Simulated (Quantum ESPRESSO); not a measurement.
# BaCo2As2: which magnetic order is lowest, part 2 of 3

A self-consistent run ends on one state, which hangs on the start. Several orders of BaCo2As2 are started in Quantum ESPRESSO and their energies compared.

Quantum ESPRESSO 7.5; PBE; plane waves with GBRV 1.5 PBE potentials, no spin-orbit coupling.

So far, absolute magnetization (μB): step 2 (run 1, typed as ferro ++) 1.27.

### Step 3. Run 2, typed as antiferro +−

The input, pw.in:

```
&CONTROL
  calculation = 'scf'
  prefix = 'pwscf'
  outdir = './tmp'
  pseudo_dir = './pseudo'
  disk_io = 'nowf'
/
&SYSTEM
  ibrav = 0
  celldm(1) = 8
  nat = 5
  ntyp = 4
  ecutwfc = 40
  ecutrho = 280
  nbnd = 37
  occupations = 'smearing'
  smearing = 'fd'
  degauss = 0.00367493
  nspin = 2
  starting_magnetization(1) = 0
  starting_magnetization(2) = 0.1176
  starting_magnetization(3) = -0.1176
  starting_magnetization(4) = 0
/
&ELECTRONS
  conv_thr = 1d-08
  electron_maxstep = 150
  mixing_beta = 0.3
/
ATOMIC_SPECIES
Ba    137.3270 ba_pbe_v1.uspp.F.UPF
Co1    58.9332 co_pbe_v1.2.uspp.F.UPF
Co2    58.9332 co_pbe_v1.2.uspp.F.UPF
As     74.9216 as_pbe_v1.uspp.F.UPF
CELL_PARAMETERS alat
  -0.4726601509553    0.4726601509553    1.4634997264498
   0.4726601509553   -0.4726601509553    1.4634997264498
   0.4726601509553    0.4726601509553   -1.4634997264498
ATOMIC_POSITIONS crystal
Ba      0.0000000000    0.0000000000    0.0000000000
Co1     0.7500000000    0.2500000000    0.5000000000
Co2     0.2500000000    0.7500000000    0.5000000000
As      0.6570818800    0.6570818800    0.0000000000
As      0.3429181200    0.3429181200    0.0000000000
K_POINTS automatic
12 12 12 0 0 0
```

Command:

```sh
$ OMP_NUM_THREADS=1 mpirun -n 4 pw.x -nk 4 -in pw.in > pw.out
```

The log of the run:

```text
[banner, memory and clock lines left out]
Program PWSCF v.7.5 starts

     Message from routine setup:
     using ibrav=0 with symmetry is DISCOURAGED, use correct ibrav instead

     bravais-lattice index     =            0
     lattice parameter (alat)  =       8.0000  a.u.
     unit-cell volume          =     669.6079 (a.u.)^3
     number of atoms/cell      =            5
     number of atomic types    =            4
     number of electrons       =        54.00
     number of Kohn-Sham states=           37
     kinetic-energy cutoff     =      40.0000  Ry
     charge density cutoff     =     280.0000  Ry
     scf convergence threshold =      1.0E-08
     mixing beta               =       0.3000
     number of iterations used =            8  plain     mixing
     Exchange-correlation= SLA  PW   PBE  PBE
                           (   1   4   3   4   0   0   0)

     celldm(1)=   8.000000  celldm(2)=   0.000000  celldm(3)=   0.000000
     celldm(4)=   0.000000  celldm(5)=   0.000000  celldm(6)=   0.000000

     crystal axes: (cart. coord. in units of alat)
               a(1) = (  -0.472660   0.472660   1.463500 )
               a(2) = (   0.472660  -0.472660   1.463500 )
               a(3) = (   0.472660   0.472660  -1.463500 )

     reciprocal axes: (cart. coord. in units 2 pi/alat)
               b(1) = ( -0.000000  1.057843  0.341647 )
               b(2) = (  1.057843 -0.000000  0.341647 )
               b(3) = (  1.057843  1.057843  0.000000 )

     PseudoPot. # 1 for Ba read from file:
     ba_pbe_v1.uspp.F.UPF
     Pseudo is Ultrasoft + core correction, Zval = 10.0

     PseudoPot. # 2 for Co read from file:
     co_pbe_v1.2.uspp.F.UPF
     Pseudo is Ultrasoft + core correction, Zval = 17.0

     PseudoPot. # 3 for Co read from file:
     co_pbe_v1.2.uspp.F.UPF
     Pseudo is Ultrasoft + core correction, Zval = 17.0

     PseudoPot. # 4 for As read from file:
     as_pbe_v1.uspp.F.UPF
     Pseudo is Ultrasoft + core correction, Zval =  5.0

     atomic species   valence    mass     pseudopotential
     Ba               10.00   137.32700     Ba( 1.00)
     Co1              17.00    58.93320     Co( 1.00)
     Co2              17.00    58.93320     Co( 1.00)
     As                5.00    74.92160     As( 1.00)

     Starting magnetic structure
     atomic species   magnetization
     Ba              0.000
     Co1             0.118
     Co2            -0.118
     As              0.000

      8 Sym. Ops. (no inversion) found

   Cartesian axes

     site n.     atom                  positions (alat units)
         1        Ba     tau(   1) = (   0.0000000   0.0000000   0.0000000  )
         2        Co1    tau(   2) = (   0.0000000   0.4726602   0.7317499  )
         3        Co2    tau(   3) = (   0.4726602   0.0000000   0.7317499  )
         4        As     tau(   4) = (  -0.0000000   0.0000000   1.9232783  )
         5        As     tau(   5) = (   0.0000000   0.0000000   1.0037211  )

     number of k points=   163  Fermi-Dirac smearing, width (Ry)=  0.0037

     Number of k-points >= 100: set verbosity='high' to print them.

     Dense  grid:    53007 G-vectors     FFT dimensions: (  72,  72,  72)

     Smooth grid:    22875 G-vectors     FFT dimensions: (  54,  54,  54)

     Check: negative core charge=   -0.000011
     Generating pointlists ...
     new r_m :   0.3347 (alat units)  2.6773 (a.u.) for type    1
     new r_m :   0.2249 (alat units)  1.7996 (a.u.) for type    2
     new r_m :   0.2249 (alat units)  1.7996 (a.u.) for type    3
     new r_m :   0.2249 (alat units)  1.7996 (a.u.) for type    4

     Initial potential from superposition of free atoms

     starting charge      51.9845, renormalised to      54.0000

     negative rho (up, down):  4.902E-02 4.902E-02
     Starting wfcs are   47 randomized atomic wfcs

     Self-consistent Calculation

     iteration #  1     ecut=    40.00 Ry     beta= 0.30
     Davidson diagonalization with overlap
     ethr =  1.00E-02,  avg # of iterations =  3.3

     negative rho (up, down):  4.487E-02 4.487E-02

     total energy              =    -739.78207932 Ry
     estimated scf accuracy    <      21.70336229 Ry

     total magnetization       =    -0.00 Bohr mag/cell
     absolute magnetization    =     3.00 Bohr mag/cell

     iteration #  2     ecut=    40.00 Ry     beta= 0.30
     Davidson diagonalization with overlap
     ethr =  1.00E-02,  avg # of iterations =  3.0

     negative rho (up, down):  4.426E-02 4.426E-02

     total energy              =    -746.95230224 Ry
     estimated scf accuracy    <      30.94176540 Ry

     total magnetization       =    -0.00 Bohr mag/cell
     absolute magnetization    =     0.24 Bohr mag/cell

     [... further iterations left out ...]

     iteration # 24     ecut=    40.00 Ry     beta= 0.30
     Davidson diagonalization with overlap
     ethr =  4.75E-10,  avg # of iterations =  3.7

     negative rho (up, down):  4.263E-02 4.263E-02

     total energy              =    -748.00834180 Ry
     estimated scf accuracy    <       0.00000004 Ry

     total magnetization       =     0.00 Bohr mag/cell
     absolute magnetization    =     0.00 Bohr mag/cell

     iteration # 25     ecut=    40.00 Ry     beta= 0.30
     Davidson diagonalization with overlap
     ethr =  7.28E-11,  avg # of iterations =  2.3

     negative rho (up, down):  4.263E-02 4.263E-02

     Magnetic moment per site  (integrated on atomic sphere of radius R)
     atom   1 (R=0.335)  charge=  7.9662  magn=  0.0000
     atom   2 (R=0.225)  charge= 15.2654  magn= -0.0006
     atom   3 (R=0.225)  charge= 15.2653  magn=  0.0008
     atom   4 (R=0.225)  charge=  2.3905  magn= -0.0000
     atom   5 (R=0.225)  charge=  2.3905  magn= -0.0000

     End of self-consistent calculation

     Number of k-points >= 100: set verbosity='high' to print the bands.

     the Fermi energy is    11.4550 ev

!    total energy              =    -748.00834181 Ry
     estimated scf accuracy    <          6.4E-09 Ry
     smearing contrib. (-TS)   =      -0.00398738 Ry
     internal energy E=F+TS    =    -748.00435442 Ry

     The total energy is F=E-TS. E is the sum of the following terms:
     one-electron contribution =    -602.52349590 Ry
     hartree contribution      =     325.98717190 Ry
     xc contribution           =    -156.52541022 Ry
     ewald contribution        =    -314.94262020 Ry

     total magnetization       =     0.00 Bohr mag/cell
     absolute magnetization    =     0.00 Bohr mag/cell

     convergence has been achieved in  25 iterations
```

It took 17 min on 4 MPI ranks of Arm Neoverse V1, shared host; peak memory 1.2 GiB.

Spin moment in the atom's sphere by atom:

```csv
atom,spin moment in the atom's sphere (μB)
Ba1,0.0000
Co2,-0.0006
Co3,0.0008
As4,0.0000
As5,0.0000
```

This step gave:

```
smearing term TS       : 0.05425 eV
magnetization          : 0 μB
absolute magnetization : 0 μB
final state            : non-magnetic
```

Valence density in the ac plane of the conventional cell at fractional y = 0.000, with atoms of Ba and Co and As within 0.2 Å of it. It is the smooth field of the valence electrons, not physical close to the nuclei.

Ten steps, logarithmic in the rise over the least value, from '0' (-1 e/Å³) to '9' (33 e/Å³), each cell a mean:
```
23432222223443
43322222222333
22222222222222
22222222222222
22222355432222
22223699853222
33333589743333
33333334333333
42332222223333
33322222222333
22222222222222
22222222222222
22222222222222
32222222222223
33332222222333
43333222223323
33333355433333
33333699853333
22223589743222
22222334332222
22222222222222
32222222222223
44332222222334
03433222223442
```
Columns run along a (4.0 Å), rows up along c (12.4 Å), edges of the conventional cell, whose origin can differ from the input's. Atoms in or near the plane, at fractional coordinates: Ba at (0.00, 0.00), Co at (0.50, 0.75), Co at (0.50, 0.25), As at (0.00, 0.66), As at (0.00, 0.34).

### Step 4. Start 3: antiferro q=(1/2,1/2,1/2) +−+−

The cell is doubled to 10 atoms to hold this order. The wavevector q is in fractions of the reciprocal vectors of the crystal's primitive cell, as the cells of these inputs are built from it; moments change sign between cells as cos(2π q·R).

The input, pw.in:

```
&CONTROL
  calculation = 'scf'
  prefix = 'pwscf'
  outdir = './tmp'
  pseudo_dir = './pseudo'
  disk_io = 'nowf'
/
&SYSTEM
  ibrav = 0
  celldm(1) = 8
  nat = 10
  ntyp = 4
  ecutwfc = 40
  ecutrho = 280
  nbnd = 69
  occupations = 'smearing'
  smearing = 'fd'
  degauss = 0.00367493
  nspin = 2
  starting_magnetization(1) = 0
  starting_magnetization(2) = 0.1176
  starting_magnetization(3) = -0.1176
  starting_magnetization(4) = 0
/
&ELECTRONS
  conv_thr = 2d-08
  electron_maxstep = 150
  mixing_beta = 0.3
/
ATOMIC_SPECIES
Ba    137.3270 ba_pbe_v1.uspp.F.UPF
Co1    58.9332 co_pbe_v1.2.uspp.F.UPF
Co2    58.9332 co_pbe_v1.2.uspp.F.UPF
As     74.9216 as_pbe_v1.uspp.F.UPF
CELL_PARAMETERS alat
  -0.9453203019105    0.9453203019105    2.9269994528996
   0.0000000000000    0.0000000000000    2.9269994528996
   0.0000000000000    0.9453203019105    0.0000000000000
ATOMIC_POSITIONS crystal
Ba      0.0000000000    0.0000000000    0.0000000000
Ba      0.5000000000    0.0000000000    0.0000000000
Co1     0.0000000000    0.2500000000    0.5000000000
Co2     0.5000000000    0.2500000000    0.5000000000
Co1     0.5000000000    0.7500000000    0.5000000000
Co2     0.0000000000    0.7500000000    0.5000000000
As      0.0000000000    0.6570818800    0.0000000000
As      0.5000000000    0.6570818800    0.0000000000
As      0.0000000000    0.3429181200    0.0000000000
As      0.5000000000    0.3429181200    0.0000000000
K_POINTS automatic
6 12 12 0 0 0
```

The log of the run:

```text
     [... lines left out ...]
Program PWSCF v.7.5 starts
     [... lines left out ...]
     number of atoms/cell      =           10
     [... lines left out ...]
     number of electrons       =       108.00
     number of Kohn-Sham states=           69
     kinetic-energy cutoff     =      40.0000  Ry
     charge density cutoff     =     280.0000  Ry
     scf convergence threshold =      2.0E-08
     [... lines left out ...]
     16 Sym. Ops., with inversion, found ( 8 have fractional translation)
     [... lines left out ...]
     number of k points=   100  Fermi-Dirac smearing, width (Ry)=  0.0037
     [... lines left out ...]
     iteration # 21     ecut=    40.00 Ry     beta= 0.30
     [... lines left out ...]
     Magnetic moment per site  (integrated on atomic sphere of radius R)
     atom   1 (R=0.335)  charge=  7.9658  magn= -0.0000
     atom   2 (R=0.335)  charge=  7.9658  magn= -0.0000
     atom   3 (R=0.225)  charge= 15.2617  magn=  0.5370
     atom   4 (R=0.225)  charge= 15.2617  magn= -0.5372
     atom   5 (R=0.225)  charge= 15.2617  magn=  0.5370
     atom   6 (R=0.225)  charge= 15.2617  magn= -0.5372
     atom   7 (R=0.225)  charge=  2.3922  magn=  0.0038
     atom   8 (R=0.225)  charge=  2.3922  magn= -0.0038
     atom   9 (R=0.225)  charge=  2.3922  magn= -0.0038
     atom  10 (R=0.225)  charge=  2.3922  magn=  0.0038
     [... lines left out ...]
     the Fermi energy is    11.4289 ev
!    total energy              =   -1496.02375401 Ry
     estimated scf accuracy    <          3.5E-09 Ry
     smearing contrib. (-TS)   =      -0.00417261 Ry
     [... lines left out ...]
     total magnetization       =    -0.00 Bohr mag/cell
     absolute magnetization    =     2.35 Bohr mag/cell
     convergence has been achieved in  21 iterations
```

Elapsed: 33 min, on 4 MPI ranks; peak memory 2.6 GiB.

Spin moment in the atom's sphere by atom:

```csv
atom,spin moment in the atom's sphere (μB)
Ba1,0.000
Ba2,0.000
Co3,0.537
Co4,-0.537
Co5,0.537
Co6,-0.537
As7,0.004
As8,-0.004
As9,-0.004
As10,0.004
```

Numbers from this step:

```
smearing term TS       : 0.05677 eV
magnetization          : 0 μB
absolute magnetization : 2.348 μB
final state            : antiferromagnetic
```

### Step 5. Run 4, typed as no spin polarisation

The input, pw.in:

```
&CONTROL
  calculation = 'scf'
  prefix = 'pwscf'
  outdir = './tmp'
  pseudo_dir = './pseudo'
  disk_io = 'nowf'
/
&SYSTEM
  ibrav = 0
  celldm(1) = 8
  nat = 5
  ntyp = 3
  ecutwfc = 40
  ecutrho = 280
  nbnd = 37
  occupations = 'smearing'
  smearing = 'fd'
  degauss = 0.00367493
/
&ELECTRONS
  conv_thr = 1d-08
  electron_maxstep = 150
  mixing_beta = 0.3
/
ATOMIC_SPECIES
Ba    137.3270 ba_pbe_v1.uspp.F.UPF
Co     58.9332 co_pbe_v1.2.uspp.F.UPF
As     74.9216 as_pbe_v1.uspp.F.UPF
CELL_PARAMETERS alat
  -0.4726601509553    0.4726601509553    1.4634997264498
   0.4726601509553   -0.4726601509553    1.4634997264498
   0.4726601509553    0.4726601509553   -1.4634997264498
ATOMIC_POSITIONS crystal
Ba      0.0000000000    0.0000000000    0.0000000000
Co      0.7500000000    0.2500000000    0.5000000000
Co      0.2500000000    0.7500000000    0.5000000000
As      0.6570818800    0.6570818800    0.0000000000
As      0.3429181200    0.3429181200    0.0000000000
K_POINTS automatic
12 12 12 0 0 0
```

The log of the run:

```text
     [... lines left out ...]
Program PWSCF v.7.5 starts
     [... lines left out ...]
     number of atoms/cell      =            5
     [... lines left out ...]
     number of electrons       =        54.00
     number of Kohn-Sham states=           37
     kinetic-energy cutoff     =      40.0000  Ry
     charge density cutoff     =     280.0000  Ry
     scf convergence threshold =      1.0E-08
     [... lines left out ...]
     16 Sym. Ops., with inversion, found
     [... lines left out ...]
     number of k points=   163  Fermi-Dirac smearing, width (Ry)=  0.0037
     [... lines left out ...]
     iteration # 19     ecut=    40.00 Ry     beta= 0.30
     [... lines left out ...]
     the Fermi energy is    11.4551 ev
!    total energy              =    -748.00835144 Ry
     estimated scf accuracy    <          3.1E-09 Ry
     smearing contrib. (-TS)   =      -0.00398750 Ry
     [... lines left out ...]
     convergence has been achieved in  19 iterations
```

Run time: 6.6 min. Hardware: 4 MPI ranks; peak memory 0.92 GiB; 26 min of CPU time.

Numbers from this step:

| Quantity | Value |
| --- | --- |
| smearing term TS | 0.05425 eV |
| final state | non-magnetic (no spin polarisation) |

(Part 2 of 3 ends here.)

[Logs and program files are shortened in this print: banners, set-up blocks, solver, clock and traceback lines can be left out without a mark of their own.]

[Logs are printed without paths, hosts, clocks, repeated set-up lines and the standing remarks that a program may print on its own settings, such as how far it seeks lower states.]

[Hosts, paths, dates, database ids (printed as entryN), source tags and the programs' standing remarks are cut or masked in the printed files.]

[Where a cell is said to come from a database of computed structures, the database is the Materials Project.]
